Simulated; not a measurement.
Computed results, one entry a study.

```json
{"subject": "PbO2 (P4_2/mnm) as a reference phase", "lattice_ang": [[4.9875, 0.0, 0.0], [0.0, 4.9875, 0.0], [0.0, 0.0, 3.4042]], "atoms": [["Pb", 0.0, 0.0, 0.0], ["Pb", 0.5, 0.5, 0.5], ["O", 0.3074, 0.3074, 0.0], ["O", 0.1926, 0.8074, 0.5], ["O", 0.8074, 0.1926, 0.5], ["O", 0.6926, 0.6926, 0.0]], "method": "plane-wave PAW DFT, r2SCAN; relaxation of a reference phase for chemical potentials; PAW set soft_1", "program": "unnamed code", "settings": "cutoff 500 eV, 8×8×11 k-mesh, smearing width 0.05 eV, PAW set soft 1", "cost": "1 run, 33 s in all on 4 threads of Arm Neoverse V1, shared host (the runs of this entry)", "results": {"formation_energy_from_pb_fcc_and_o_o2_molecule": "-0.957 eV/atom", "volume_per_atom_start_and_end": "14.18 and 14.11 Å³", "cell_vectors_at_the_end_lengths": "4.987, 4.987, 3.404 Å"}}
```

[Logs are printed without paths, hosts, clocks, repeated set-up lines and the standing remarks that a program may print on its own settings, such as how far it seeks lower states.]

[Hosts, paths, dates, database ids (printed as entryN), source tags and the programs' standing remarks are cut or masked in the printed files.]
